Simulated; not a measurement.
# Vibrations at H_i in LaOF (P4/nmm)

Aim: the vibrational modes that H_i brings to LaOF (P4/nmm) at charge +1. Model: a cell of 48 host atoms with 1 H put in, relaxed beforehand.

Calculated with an electronic-structure code; plane-wave PAW DFT, LDA; finite-displacement force constants among the atoms nearest to a defect, the others at rest.

## Step 1: Starting point

The cell holds 49 atoms: 16 La, 16 O, 16 F and 1 H. Cell: a = 8.002 Å, b = 8.002 Å, c = 11.424 Å, α = 90.0°, β = 90.0°, γ = 90.0°. It derives from LaOF (space group P4/nmm). Nearest the centre at fractional (0.375, 0.500, 0.804): O45 at 1.12 Å, H49 at 1.30 Å, La19 at 1.33 Å, O22 at 2.24 Å, O10 at 2.33 Å, F42 at 2.40 Å, La32 at 2.95 Å, La44 at 3.07 Å. The cell carries charge +1.

The cell's shortest repeat is 8.0 Å.

## Step 2: Vibrational modes, charge +1

Forces under small displacements give the force constants. A mode that lives on the defect needs only the atoms around it, at up to six displacements each.

The 14 atoms nearest to the defect's light atom are displaced in turn, the others stay at rest.

The choice cuts a shell of neighbours at 3.54 Å, so modes on the outermost atoms depend on the cut, which can also split degenerate modes.

phon.qp1.n14/input.yaml

```yaml
crystal:
  lattice:
    - [8.00238957, 0.0, 0.0]
    - [0.0, 8.00238957, 0.0]
    - [0.0, 0.0, 11.42435399]
  atoms:
    - { symbol: La, position: [0.24763381539, -0.00224097222, 0.35721321694] }
    - { symbol: La, position: [-0.00173499007, 0.24450734925, 0.14207311991] }
    - { symbol: O, position: [-0.00173709223, -0.00335186888, 0.24984899261] }
    - { symbol: O, position: [0.24837548147, 0.24699534618, 0.249399106] }
    - { symbol: F, position: [0.24650976763, 0.24393841051, -0.00072041801] }
    - { symbol: F, position: [-0.00174775254, -0.00452772758, -0.00192953695] }
    - { symbol: La, position: [0.24864293358, -0.00677979335, 0.85893585905] }
    - { symbol: La, position: [-0.00175139477, 0.24368808097, 0.63807788186] }
    - { symbol: O, position: [-0.00176177643, -0.00622724896, 0.74871609897] }
    - { symbol: O, position: [0.25039605382, 0.24885807421, 0.7498493026] }
    - { symbol: F, position: [0.24901455568, 0.24649638895, 0.50067928956] }
    - { symbol: F, position: [-0.00171905479, -0.00371754666, 0.50043560223] }
    - { symbol: La, position: [0.24788313462, 0.49658470654, 0.35833870589] }
    - { symbol: La, position: [-0.00173841103, 0.74758752042, 0.14192343579] }
    - { symbol: O, position: [-0.00173606188, 0.49644501452, 0.25016099868] }
    - { symbol: O, position: [0.24862572331, 0.74679684977, 0.24979852905] }
    - { symbol: F, position: [0.24552835311, 0.74380957126, -0.00124291926] }
    - { symbol: F, position: [-0.00177010946, 0.49383834168, 0.00170006077] }
    - { symbol: La, position: [0.23338314862, 0.48983756656, 0.86516670897] }
    - { symbol: La, position: [-0.00175175579, 0.74557163203, 0.63989400696] }
    - { symbol: O, position: [-0.00175481346, 0.49469471861, 0.75187310921] }
    - { symbol: O, position: [0.25532195058, 0.74099370104, 0.74998891015] }
    - { symbol: F, position: [0.24747106264, 0.75020759387, 0.49957854758] }
    - { symbol: F, position: [-0.00174590245, 0.49659992508, 0.50169510994] }
    - { symbol: La, position: [0.74889615017, -0.00224171656, 0.3572076726] }
    - { symbol: La, position: [0.49826421432, 0.24652827062, 0.14029905408] }
    - { symbol: O, position: [0.49826220564, -0.00287991663, 0.24874469442] }
    - { symbol: O, position: [0.74815010913, 0.24699150612, 0.24939322596] }
    - { symbol: F, position: [0.74998213834, 0.2439508923, -0.0007185214] }
    - { symbol: F, position: [0.49825053455, -0.00569893103, -0.00335644918] }
    - { symbol: La, position: [0.74784021253, -0.00677603595, 0.85892610479] }
    - { symbol: La, position: [0.49823734718, 0.24501784992, 0.6384890656] }
    - { symbol: O, position: [0.49824298512, -0.00190122008, 0.74451505789] }
    - { symbol: O, position: [0.74609799779, 0.24886668455, 0.74984488215] }
    - { symbol: F, position: [0.74749144942, 0.24647822035, 0.50066228457] }
    - { symbol: F, position: [0.49826322448, 0.00441450294, 0.49915977451] }
    - { symbol: La, position: [0.74863860334, 0.49658367883, 0.35833740993] }
    - { symbol: La, position: [0.4982601642, 0.74616795145, 0.14042348891] }
    - { symbol: O, position: [0.4982629088, 0.49611443088, 0.24964113533] }
    - { symbol: O, position: [0.74789695067, 0.74679825339, 0.24979830451] }
    - { symbol: F, position: [0.75099173457, 0.74381797141, -0.00124183073] }
    - { symbol: F, position: [0.49826825096, 0.49865662792, -0.00497160387] }
    - { symbol: La, position: [0.76310693657, 0.48983090544, 0.8651726909] }
    - { symbol: La, position: [0.49824976519, 0.76160096104, 0.62787543876] }
    - { symbol: O, position: [0.49824868883, 0.50380582494, 0.75677843658] }
    - { symbol: O, position: [0.74115073471, 0.74099622235, 0.74999125472] }
    - { symbol: F, position: [0.74905452745, 0.75019760036, 0.4995813676] }
    - { symbol: F, position: [0.49826904923, 0.49958396752, 0.50434808311] }
    - { symbol: H, position: [0.49826555215, 0.60653978976, 0.8037439646] }
  host:
    repeats: [2, 2, 2]
    atoms:
      - { symbol: La, position: [0.5, 0.0, 0.71800177] }
      - { symbol: La, position: [0.0, 0.5, 0.28199823] }
      - { symbol: O, position: [0.0, 0.0, 0.5] }
      - { symbol: O, position: [0.5, 0.5, 0.5] }
      - { symbol: F, position: [0.5, 0.5, 0.0] }
      - { symbol: F, position: [0.0, 0.0, 0.0] }
total_charge: 1
basis:
  ecutwfc: 420
  xc_grid: 2
hamiltonian:
  xc: lda
kpoints:
  mp_grid: { grid: [1, 1, 1] }
scf:
  occupations: { method: fermi_dirac, width: 0.01 }
  max_iter: 80
output: {}
checkpoint:
  read: "../qp1.relax_smeared.run"
  write: "../phon.qp1.n14.run"
  compress: false
  write_wavefunctions: false
  write_every: 100000
phonons:
  supercell: [1, 1, 1]
  displaced_sites: [16, 18, 21, 31, 32, 33, 40, 41, 42, 43, 44, 45, 47, 48]
```

Command:

```
$ dft run input.yaml --threads 4 --pin off --max-ram 7536MiB --backend cpu --events-out ev --progress --plain --runs-dir out
```

Numbers of over 12 decimals in the logs are rounded to 6 here.

The log of the run:

```text
[... repeated set-up lines and file paths are left out, and long positions are rounded to six places ...]
Engine: dft, aarch64-unknown-linux-gnu
Pseudopotentials: kind: paw
Pseudopotential: La, paw, valence charge 11, recommended cutoff 420 eV (normal), La.paw
Pseudopotential: O, paw, valence charge 6, recommended cutoff 420 eV (normal), O.paw
Pseudopotential: F, paw, valence charge 7, recommended cutoff 420 eV (normal), F.paw
Pseudopotential: H, paw, valence charge 1, recommended cutoff 420 eV (normal), H.paw
Functional definition: SPW92
  exchange = slater_x
  correlation = pw_c
Crystal: 49 atoms, lattice volume = 731.596 Å³
Basis set: ecut = 420 eV, 14327 PW (Γ), exchange–correlation on 108×108×160 points (8 copies of the dense FFT grid, shifted against one another)
Bands: 241, of which v1, the nominal top of the filled ones, is band 192 counted from 1 (191 counted from 0)
Symmetry: 1 space group operations
k-points: 1
Non-local potential: La, projectors of the file, l = 0: 3, l = 1: 2, l = 2: 2, l = 3: 3
Non-local potential: O, projectors of the file, l = 0: 2, l = 1: 2, l = 2: 1
Non-local potential: F, projectors of the file, l = 0: 2, l = 1: 2, l = 2: 1
Non-local potential: H, projectors of the file, l = 0: 2, l = 1: 1
PAW form: soft (Blöchl's): semilocal exchange-correlation on the pseudo side does not see the compensation charge
PAW frozen core: La, regenerated for the run's functional, and the local potential with it (the file was generated under x = pbe(κ = 0.804, μ = 0.219515), c = pbe(β = 0.066725))
PAW frozen core: O, regenerated for the run's functional, and the local potential with it (the file was generated under x = pbe(κ = 0.804, μ = 0.219515), c = pbe(β = 0.066725))
PAW frozen core: F, regenerated for the run's functional, and the local potential with it (the file was generated under x = pbe(κ = 0.804, μ = 0.219515), c = pbe(β = 0.066725))
PAW one-centre angular grid: La, 590 points (default); XC on 64 Gauss nodes
PAW one-centre angular grid: O, 110 points (default); XC on 64 Gauss nodes
PAW one-centre angular grid: F, 110 points (default); XC on 64 Gauss nodes
PAW one-centre angular grid: H, 110 points (default); XC on 64 Gauss nodes
Initial density: read from a saved state, or passed on in memory by an earlier SCF of this step, an earlier step, the calling program or the single point that the run made first
Initial wavefunctions: those read from a saved state, or passed on in memory by an earlier step or the calling program
Functional: x = slater, c = lda
iter 1 solved again at ethr=5.05e-12 eV; its pass at ethr=3.10e-3 eV (dr2=1.94e-8 eV) is discarded
SCF iter   1: F=—  HF=-118929.896352 eV  |F-HF|=—  |Δ(HF+E_count)|=         —  Δρ=1.49e-6  dr2=1.95e-8  ethr=5.05e-12  ⟨swp⟩=4.0  Hψ=690  notcnv=0
preconditioner: auto → Resta (q_TF=auto, 2.450 Å⁻¹)  ε∞=4.6  [insulator: Δε(μ)=4.521 eV  Ē_g=13.517 eV  σ=0.010 eV  W_gap=1.00  n_scr=180 (ndim 8)  ℏωp=25.8 eV  f_vac=0.065  D(μ)=0.00/eV (n_scr^D=0)  ε∞_Penn≈4.6]
SCF iter   2: F=—  HF=-118929.896352 eV  |F-HF|=—  |Δ(HF+E_count)|=   1.54e-9  Δρ=7.50e-7  dr2=7.57e-9  ethr=5.05e-12  ⟨swp⟩=2.0  Hψ=393  notcnv=0
SCF iter   3: F=—  HF=-118929.896352 eV  |F-HF|=—  |Δ(HF+E_count)|=  1.89e-10  Δρ=4.83e-7  dr2=3.19e-9  ethr=1.97e-12  ⟨swp⟩=2.0  Hψ=282  notcnv=0
SCF iter   4: F=—  HF=-118929.896352 eV  |F-HF|=—  |Δ(HF+E_count)|=  1.46e-11  Δρ=2.32e-7  dr2=2.92e-10  ethr=1.00e-12  ⟨swp⟩=2.0  Hψ=383  notcnv=0
SCF iter   5: F=-118929.896352 eV  HF=-118929.896352 eV  |F-HF|=2.91e-11  |Δ(HF+E_count)|=  8.73e-11  Δρ=5.87e-8  dr2=2.26e-11  ethr=1.00e-12  ⟨swp⟩=4.0  Hψ=890  notcnv=0
SCF 1 converged in 5 iterations: F = -118929.896352 eV  dr2 = 2.26e-11
[...]
SCF 2 converged in 9 iterations: F = -118929.896294 eV  dr2 = 4.41e-12
[...]
SCF 3 converged in 4 iterations: F = -118929.896306 eV  dr2 = 3.92e-12
[...]
SCF 10 converged in 8 iterations: F = -118929.896337 eV  dr2 = 4.84e-12
[...]
SCF 11 converged in 5 iterations: F = -118929.896343 eV  dr2 = 1.86e-12
[...]
SCF 12 converged in 9 iterations: F = -118929.896342 eV  dr2 = 1.18e-12
[...]
SCF 13 converged in 5 iterations: F = -118929.896327 eV  dr2 = 1.73e-12
[...]
SCF 14 converged in 9 iterations: F = -118929.896333 eV  dr2 = 3.78e-12
[...]
SCF 81 converged in 4 iterations: F = -118929.896293 eV  dr2 = 3.48e-12
[...]
SCF 82 converged in 9 iterations: F = -118929.896313 eV  dr2 = 3.92e-12
[...]
SCF 83 converged in 4 iterations: F = -118929.896315 eV  dr2 = 3.73e-12
[...]
SCF 84 converged in 10 iterations: F = -118929.896315 eV  dr2 = 4.71e-12
[...]
SCF 85 converged in 4 iterations: F = -118929.896297 eV  dr2 = 5.13e-12
SCF converged after 5 iterations
Free energy (F): -118929.896352 eV
Harris-Foulkes:  -118929.896352 eV  (|F-HF|=2.91e-11)
Internal energy: -118929.896352 eV  (E = F + TS)
E sigma→0 (E₀):  -118929.896352 eV
Fermi energy:    10.641124 eV
--- Per-component energies (eV) ---
  E_band       = -591.689841
  E_kinetic    = 9203.138261
  E_local      = -19153.459736  (includes V_loc(G=0)·N_el)
  E_nonlocal   = 3617.573413
  E_hartree    = 7001.147366
  E_xc         = -4653.271127
  E_vxc        = -5506.927815  (∫ρ·V_xc dr)
  E_paw        = -89272.410092  (= ΣΔE_a)
  E_vpaw       = -2754.379398  (= ΣTr[D̂ρ^β])
  E_aug_tail   = 0.070668  (compensation charges beyond the density's cutoff)
  E_ewald      = -25681.211338
  E_core_change = 8.526233  (= ΣΔE_core)
  E_smearing   = -0.000000  (= −TS)
  E_closure    = -0.000000  (closes the sum)
  E_deformation_potential = 19.359602  (in the stress; not in F)
  Σ components = -118929.896352   (vs F -118929.896352, Δ=0.00e0)
--- Forces (eV/Å), atoms counted from 1 ---
  atom   1  La     0.00136574     0.00151609    -0.00299514
  atom   2  La    -0.00040178    -0.00107717    -0.00843336
  [... 7 atoms left out ...]
  atom  10  O      0.00204798     0.00020816    -0.00255150
  [... 6 atoms left out ...]
  atom  17  F     -0.00043626    -0.00118406     0.00301969
  [... 1 atom left out ...]
  atom  19  La    -0.00253138    -0.00065877     0.00422119
  [... 1 atom left out ...]
  atom  21  O      0.00034253    -0.00013712    -0.00250772
  atom  22  O      0.00241045     0.00081906    -0.00224024
  [... 9 atoms left out ...]
  atom  32  La     0.00110096    -0.00771921     0.00168522
  [... 9 atoms left out ...]
  atom  42  F     -0.00058934     0.00203149     0.00296677
  [... 1 atom left out ...]
  atom  44  La     0.00011901     0.00773169     0.00470588
  atom  45  O     -0.00060903    -0.00290193    -0.00044212
  [... 3 atoms left out ...]
  atom  49  H     -0.00013334     0.00021781     0.00053678
  max |Σ_I F_I| component: 8.95e-7 eV/Å
--- Band table (eV) ---
  k-point 0: bands = ["-21.2025", "-21.0849", "-21.0524", "-20.9764", [... 233 left out ...] "14.0403", "14.0463", "14.0507", "14.0683"]
--- Phonons: 84 displaced members + reference (amplitude 0.0025 Å, Σ member SCF iterations 562) ---
  symmetry images taken by strict's conditions (phonons.symmetry_images: auto; settled by no image being taken that strict refuses)
  force constants formed among 14 of 49 sites (F 16, La 18, O 21, La 31, O 32, O 33, F 40, F 41, La 42, La 43, O 44, O 45, F 47, H 48); the other 35 at rest. The modes move the named sites alone.
  the frequencies, the zero-point energy and the sums are of the block with the acoustic sum rule laid on its rows. Row sums over every site: 5.0e-4 eV/Å² at the most
  transpose residual: 5.0e-4 eV/Å²
  largest component of a force at the reference: 7.7e-3 eV/Å on a named site, 8.4e-3 eV/Å on a site at rest
  frequencies among the named sites at Γ of the cell (cm⁻¹): 100.24 103.95 121.93 128.33 129.56 133.05 141.58 154.68 166.19 174.58 178.13 191.83 194.52 208.68 216.26 218.47 220.71 235.01 238.86 249.23 253.56 255.03 260.99 272.91 276.99 291.73 306.16 323.74 [...]
  unstable modes among the named sites: 0
  frequencies as built, with no sum rule (cm⁻¹): 100.24 103.95 121.93 128.33 129.56 133.06 141.58 154.68 166.19 174.58 178.13 191.83 194.52 208.68 216.27 218.47 220.71 235.01 238.86 249.23 253.57 255.03 260.99 272.91 276.99 291.73 306.16 323.75 331.49 338.70 [...]
  zero-point energy: 0.954492 eV/cell   skipped modes (ω ≤ 0): 0
  not written: the harmonic force-constant file, the file of eigenvectors (these modes' are written with the force constants), the density of states and the dispersion, which are of every site
```

Elapsed: 6 min, on 4 threads of Arm Neoverse V1, shared host; peak memory 0.92 GiB; 23 min of CPU time.

Reading the cycles: dr2 is the Hartree energy of the density residual (eV), the measure of convergence; HF is the Harris–Foulkes estimate of the energy, which meets the free energy F at convergence.

Frequencies (cm⁻¹): 100, 104, 122, 128, 130, 133, 142, 155, 166, 175, 178, 192, 195, 209, 216, 218, 221, 235, 239, 249, 254, 255, 261, 273, 277, 292, 306, 324, 331, 339, 347, 364, 386, 402, 423, 434, 452, 473, 494, 769, 946, 3490.

The highest modes, neighbours within 0.3 cm⁻¹ together, with the atoms that hold the largest share of the mass-weighted motion:

```csv
mode (cm⁻¹),modes,mostly on,share
3490,1,H49,0.94
946,1,H49,0.98
769,1,H49,0.95
494,1,5 O atoms,0.96
473,1,4 O atoms,0.94
452,1,5 O atoms,0.94
434,1,4 O atoms,0.94
423,1,4 O atoms,0.93
402,1,5 O atoms,0.95
386,1,4 O atoms,0.95
364,1,4 O atoms,0.86
347,1,5 O atoms,0.87
```

Displacements in the mode at 3490 cm⁻¹, the longest set to 1:

```csv
atom,x,y,z
H49,0.00,-0.84,-0.55
O45,0.00,0.05,0.03
```

The same force constants with one atom's mass changed (harmonic; one of equivalent atoms and modes; a selection: the three modes with most weight on each atom were tried, and rows pass where the shift fits the atom's share). 0.113 u is the muon, whose zero-point motion makes the harmonic value poor.

```csv
atom,mass (u),new mass (u),mode (cm⁻¹),with the new mass (cm⁻¹),old over new
H49,1.008,0.113,3490,10123,0.345
H49,1.008,0.113,946,2798,0.338
H49,1.008,0.113,769,2244,0.343
H49,1.008,2.014,3490,2543,1.372
H49,1.008,2.014,946,676,1.399
H49,1.008,2.014,769,562,1.368
H49,1.008,3.016,3490,2137,1.633
H49,1.008,3.016,946,562,1.683
H49,1.008,3.016,769,485,1.585
O46,15.999,17.999,473,465,1.017
O46,15.999,17.999,347,343,1.012
O46,15.999,17.999,332,327,1.014
O45,15.999,17.999,324,316,1.024
O45,15.999,17.999,273,267,1.021
```

## Step 3: Fewer atoms displaced

How many atoms must move for the mode to settle, and what does each cost?

The input phon.qp1.n1/input.yaml has the atoms of phon.qp1.n14/input.yaml; these sections differ:

```yaml
checkpoint:
  read: "../qp1.relax_smeared.run"
  write: "../phon.qp1.n1.run"
  compress: false
  write_wavefunctions: false
  write_every: 100000
phonons:
  supercell: [1, 1, 1]
  displaced_sites: [48]
```

The log of the run:

```text
[...]
Crystal: 49 atoms, lattice volume = 731.596 Å³
Basis set: ecut = 420 eV, 14327 PW (Γ), exchange–correlation on 108×108×160 points (8 copies of the dense FFT grid, shifted against one another)
Bands: 241, of which v1, the nominal top of the filled ones, is band 192 counted from 1 (191 counted from 0)
[... 1 set-up line as in the run before ...]
k-points: 1
[...]
--- Band table (eV) ---
[...]
force constants formed among 1 of 49 sites (H 48); the other 48 at rest. The modes move the named sites alone.
[...]
transpose residual: 4.1e-4 eV/Å²
[...]
frequencies among the named sites at Γ of the cell (cm⁻¹): 750.65 937.72 3383.45
  unstable modes among the named sites: 0
  frequencies as built, with no sum rule (cm⁻¹): 750.64 937.72 3383.46
  zero-point energy: 0.314413 eV/cell   skipped modes (ω ≤ 0): 0
[...]
[key lines of the parts left out:]
SCF converged after 5 iterations
Free energy (F): -118929.896352 eV
Fermi energy:    10.641124 eV
```

The job ended after 31 s (4 threads; peak memory 0.87 GiB).

The three highest modes against the number of displaced atoms:

```csv
atoms,modes (cm⁻¹),time
1,"3383, 938, 751",31 s
2,"3490, 939, 751",57 s
4,"3490, 941, 762",1.8 min
8,"3490, 945, 769",3.5 min
14,"3490, 946, 769",6 min
```

## Step 4: What came out

```json
{
  "atoms displaced": "14",
  "highest modes": "3490, 946, 769, 494 cm⁻¹",
  "highest mode lies on": "H49, share 0.94"
}
```

What this shows: The highest mode among the displaced atoms lies at 3490 cm⁻¹, with a share of 0.94 on H49. More than 3 % above the host's highest zone-centre mode (552 cm⁻¹, from a linear-response run of the host's unit cell, which may be at another functional or a lower cutoff, so it is good to some per cent) lie 3490 cm⁻¹ (H49), 946 cm⁻¹ (H49), 769 cm⁻¹ (H49). A mode above the host's spectrum can't spread into the crystal, and holding atoms can only lower the highest mode, so that one is local unless the host has higher modes off the zone centre. In the relaxed cell the nearest neighbours of H49 are O45 at 0.98 Å, O46 at 2.30 Å and O22 at 2.31 Å. Deuterium moves the 3490 cm⁻¹ mode to 2543 cm⁻¹, a ratio of 1.372 against √2 = 1.414 for a hydrogen on a fixed wall. These values are harmonic: anharmonicity lowers a free stretch of hydrogen by some per cent, and for hydrogen in a short hydrogen bond or a bridge it is much larger. The highest mode is within 1 % of its last value from 2 atoms on, at 57 s against 6 min. Limits: harmonic modes at zero temperature, the far atoms held, one cell of 49 atoms sampled at the zone centre, and LDA's own bond lengths, which move frequencies by a few per cent.

[Logs are printed without paths, hosts, clocks, repeated set-up lines and the standing remarks that a program may print on its own settings, such as how far it seeks lower states.]

[Hosts, paths, dates, database ids (printed as entryN), source tags and the programs' standing remarks are cut or masked in the printed files.]

[For some hosts the program warned that the k-mesh of the response run may be too coarse for force constants and the static dielectric constant; such warnings are not shown here.]
